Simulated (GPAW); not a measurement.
# CdTe: accuracy against cost in an optics calculation

Aim: the k-mesh of the sum at mesh points that the static response and the spectrum of CdTe need.

Calculated with GPAW 26.7.0; DFT, PBE, plane-wave PAW (GPAW data sets), scalar-relativistic, RPA, optical limit.

Most raw output is cut from this account.

The database entry behind the starting cell differs from later determinations by our own check (an axis about 1.1 % short against later determinations), so it need not match the best structure at ambient conditions.

**1. The starting structure**

The structure is cubic, space group F-43m (No. 216). The conventional cell has a = 6.410 Å, b = 6.410 Å, c = 6.410 Å, α = 90.00°, β = 90.00°, γ = 90.00°. Nearest to Te lie 4 Cd at 2.78 Å. Cd has 4 Te at 2.78 Å nearest. Farther neighbours and most contacts between anions are not listed.

**2. Ground state**

The self-consistent density comes first; it also tells whether there is a gap, which decides the occupations and the need for a Drude term.

gs.py

```python
from ase import Atoms
from ase.dft.bandgap import bandgap
from gpaw import GPAW, PW, FermiDirac

atoms = Atoms(['Te', 'Cd'],
              cell=[[0.000000000000, 3.205000000000, 3.205000000000],
                    [3.205000000000, 0.000000000000, 3.205000000000],
                    [3.205000000000, 3.205000000000, 0.000000000000]],
              scaled_positions=[[0.750000000000, 0.750000000000, 0.750000000000],
                                [0.000000000000, 0.000000000000, 0.000000000000]],
              pbc=[True, True, True])
atoms.calc = GPAW(mode=PW(550), xc='PBE', kpts={'size': (7, 7, 7), 'gamma': True},
                  occupations=FermiDirac(0.05), maxiter=150, txt='gs.txt')
print('energy (eV)', atoms.get_potential_energy())
print('Fermi level (eV)', atoms.calc.get_fermi_level())
print('valence electrons', atoms.calc.get_number_of_electrons())
print('gap (eV)', bandgap(atoms.calc, output=None)[0])
print('direct gap (eV)', bandgap(atoms.calc, direct=True, output=None)[0])
atoms.calc.write('gs.gpw')
```

Run with:

```console
OMP_NUM_THREADS=1 python gs.py
```

Elapsed: 9.1 s, on 1 thread of Arm Neoverse V1, shared host; peak memory 0.15 GiB.

There is a gap, 0.87 eV on this mesh (points off the mesh can give less), so no carriers' term is needed.

**3. Bands for the response**

The response needs many more empty bands than the density does.

nscf.py

```python
from ase.dft.bandgap import bandgap
from gpaw import GPAW, FermiDirac

calc = GPAW('gs.gpw').fixed_density(kpts={'size': (11, 11, 11), 'gamma': True}, nbands=52, convergence={'bands': 46},
                                    occupations=FermiDirac(0.001), txt='nscf.txt')
print('gap (eV)', bandgap(calc, output=None)[0])
print('direct gap (eV)', bandgap(calc, direct=True, output=None)[0])
print('top band over the Fermi level (eV)', min(calc.get_eigenvalues(kpt=k)[45] for k in range(len(calc.get_ibz_k_points()))) - calc.get_fermi_level())
calc.write('full.gpw', mode='all')
```

Run with:

```console
OMP_NUM_THREADS=1 python nscf.py
```

Elapsed: 2.2 min, on 1 thread; peak memory 0.26 GiB.

**4. Dielectric function, RPA**

Local fields let the induced charge screen the field inside the cell, which as a rule lowers ε, most along directions where the density is uneven.

df.py

```python
from gpaw.response.df import DielectricFunction

df = DielectricFunction('full.gpw', frequencies={'type': 'nonlinear', 'domega0': 0.03, 'omega2': 8},
                        ecut=70,
                        eta=0.12,
                        nbands=46,
                        txt='df.txt')
for direction in ['x']:
    df.get_dielectric_function(xc='RPA', direction=direction, filename=f'df_{direction}.csv')
```

Run with:

```console
OMP_NUM_THREADS=1 python df.py
```

Wall time 16 s (1 thread); peak memory 0.4 GiB.

The Im ε, E ∥ x has structure finer than the step of the table below, so its rows give means over 0.25 eV, whole bins alone (the curve runs from 0 to 14.0 eV). Peaks (eV: height): 2.663: 8.06, 3.220: 8.83, 4.607: 12.6, 5.077: 10.6, 6.334: 6.66.

Sum at mesh points, not converged in k; values under the direct gap are tails of Lorentzian lines. The Im ε, E ∥ x by photon energy; means over each step:

| photon energy (eV) | Im ε, E ∥ x |
| --- | --- |
| 0.25 | 0.0910 |
| 0.50 | 0.280 |
| 0.75 | 1.24 |
| 1.00 | 1.32 |
| 1.25 | 0.784 |
| 1.50 | 2.26 |
| 1.75 | 1.90 |
| 2.00 | 2.55 |
| 2.25 | 3.26 |
| 2.50 | 5.03 |
| 2.75 | 6.71 |
| 3.00 | 6.03 |
| 3.25 | 8.10 |
| 3.50 | 5.92 |
| 3.75 | 6.22 |
| 4.00 | 7.03 |
| 4.25 | 7.54 |
| 4.50 | 11.2 |
| 4.75 | 11.0 |
| 5.00 | 10.0 |
| 5.25 | 7.61 |
| 5.50 | 4.80 |
| 5.75 | 6.00 |
| 6.00 | 5.93 |
| 6.25 | 6.32 |
| 6.50 | 5.62 |
| 6.75 | 4.07 |
| 7.00 | 3.74 |
| 7.25 | 3.55 |
| 7.50 | 3.26 |
| 7.75 | 2.38 |
| 8.00 | 2.39 |
| 8.25 | 2.11 |
| 8.50 | 1.85 |
| 8.75 | 1.66 |
| 9.00 | 1.53 |
| 9.25 | 1.35 |
| 9.50 | 1.20 |
| 9.75 | 1.31 |
| 10.00 | 1.29 |
| 10.25 | 1.02 |
| 10.50 | 0.921 |
| 10.75 | 0.905 |
| 11.00 | 0.951 |
| 11.25 | 0.896 |
| 11.50 | 0.891 |
| 11.75 | 0.912 |
| 12.00 | 0.776 |
| 12.25 | 0.693 |
| 12.50 | 0.645 |
| 12.75 | 0.650 |
| 13.00 | 0.711 |
| 13.25 | 0.722 |
| 13.50 | 0.716 |
| 13.75 | 0.635 |

**5. K-mesh of the sum at mesh points**

A plain sum over mesh points converges slowly, because sharp features of the joint density of states are sampled at few places.

df.py is that of step 4.

Each run of this series follows a band step on its own mesh, and only the first axis is run.

| k-mesh of the sum at mesh points | electronic dielectric constant ε∞, mean over x, y and z (by symmetry where fewer were run) | against the last (%) | curve against the last (%) | time | memory (GiB) |
| --- | --- | --- | --- | --- | --- |
| 5×5×5 | 14.3 | +80.76 | 60.5 | 31 s | 0.39 |
| 6×6×6 | 11.37 | +43.69 | 35.8 | 46 s | 0.39 |
| 7×7×7 | 9.883 | +24.94 | 31.3 | 57 s | 0.39 |
| 8×8×8 | 9.084 | +14.84 | 25.7 | 81 s | 0.39 |
| 9×9×9 | 8.625 | +9.04 | 20.6 | 96 s | 0.39 |
| 11×11×11 | 8.175 | +3.34 | 11.6 | 2.5 min | 0.4 |
| 13×13×13 | 7.993 | +1.04 | 9.5 | 3.7 min | 0.4 |
| 15×15×15 | 7.91 | +0.00 | 0.0 | 5.3 min | 0.41 |

The curve's departure is the area between Im ε of a run and of the last, over the area under the last, as far as both reach. Times are for 1 thread of Arm Neoverse V1, shared host, the bands' step included.

The Im ε has structure finer than the step of the table below, so its rows give means over 0.5 eV, whole bins alone (the curve runs from 0 to 14.0 eV). Peaks (eV: height): 5×5×5 0.88: 21.1, 2.36: 17.0, 2.66: 17.2, 3.55: 8.28, 4.33: 20.9, 6.02: 9.95, 7.27: 6.61; 9×9×9 0.88: 3.77, 1.77: 4.48, 2.62: 6.70, 3.47: 8.21, 4.38: 13.1, 5.17: 9.37; 15×15×15 2.98: 8.08, 4.79: 12.4.

The runs together. Table of Im ε by photon energy; means over each step:

| photon energy (eV) | 5×5×5 | 9×9×9 | 15×15×15 |
| --- | --- | --- | --- |
| 0.5 | 2.94 | 0.581 | 0.205 |
| 1.0 | 10.8 | 2.03 | 0.856 |
| 1.5 | 1.40 | 1.62 | 1.71 |
| 2.0 | 3.31 | 2.60 | 2.58 |
| 2.5 | 14.3 | 5.94 | 4.78 |
| 3.0 | 4.35 | 6.03 | 7.24 |
| 3.5 | 5.64 | 6.89 | 6.20 |
| 4.0 | 9.64 | 6.35 | 6.82 |
| 4.5 | 15.7 | 11.3 | 10.8 |
| 5.0 | 4.25 | 8.03 | 8.91 |
| 5.5 | 4.22 | 7.60 | 6.26 |
| 6.0 | 7.32 | 5.46 | 6.15 |
| 6.5 | 3.52 | 5.07 | 5.24 |
| 7.0 | 4.36 | 3.87 | 3.76 |
| 7.5 | 4.00 | 3.26 | 3.13 |
| 8.0 | 3.05 | 2.34 | 2.33 |
| 8.5 | 2.12 | 1.78 | 1.86 |
| 9.0 | 1.36 | 1.47 | 1.45 |
| 9.5 | 1.04 | 1.35 | 1.41 |
| 10.0 | 0.676 | 1.23 | 1.08 |
| 10.5 | 1.16 | 0.866 | 0.993 |
| 11.0 | 1.06 | 0.909 | 0.905 |
| 11.5 | 0.737 | 1.00 | 0.930 |
| 12.0 | 0.789 | 0.725 | 0.753 |
| 12.5 | 0.795 | 0.646 | 0.680 |
| 13.0 | 0.864 | 0.758 | 0.705 |
| 13.5 | 0.556 | 0.672 | 0.660 |

The last two runs still differ by 1.0 %, so the k-mesh of the sum at mesh points isn't converged to 1 % within this series. The curve still moves by 9 % between the last two runs.

**6. Outcome**

| Quantity | Value |
| --- | --- |
| k-mesh of the sum at mesh points | not converged (7.910, 5.3 min) |

What this shows:  Not converged here: k-mesh of the sum at mesh points. The cheapest run is off by 80.8 %. The other settings weren't varied here. Convergence concerns the numerics only. Excitons and phonon-assisted transitions are missing; PBE gaps are as a rule too small, which pulls the onset down and ε∞ up. Spin-orbit coupling is left out although heavy atoms are present. In this version of GPAW the matrix elements of the optical limit are incomplete, which can lower ε − 1 by up to a tenth where first-row anions or d states rule, and shift it by more in d metals. In the base run the sum runs over mesh points 0.15 Å⁻¹ apart with no interpolation, so peaks are partly noise of the mesh; over so small a direct gap single mesh points weigh heavily, so ε∞, n and their changes from run to run can be far off.

[Machine, clock and banner lines and Python warnings are left out of the logs.]

[Logs are printed without paths, hosts, clocks, repeated set-up lines and the standing remarks that a program may print on its own settings, such as how far it seeks lower states.]

[Hosts, paths, dates, database ids (printed as entryN), source tags and the programs' standing remarks are cut or masked in the printed files.]
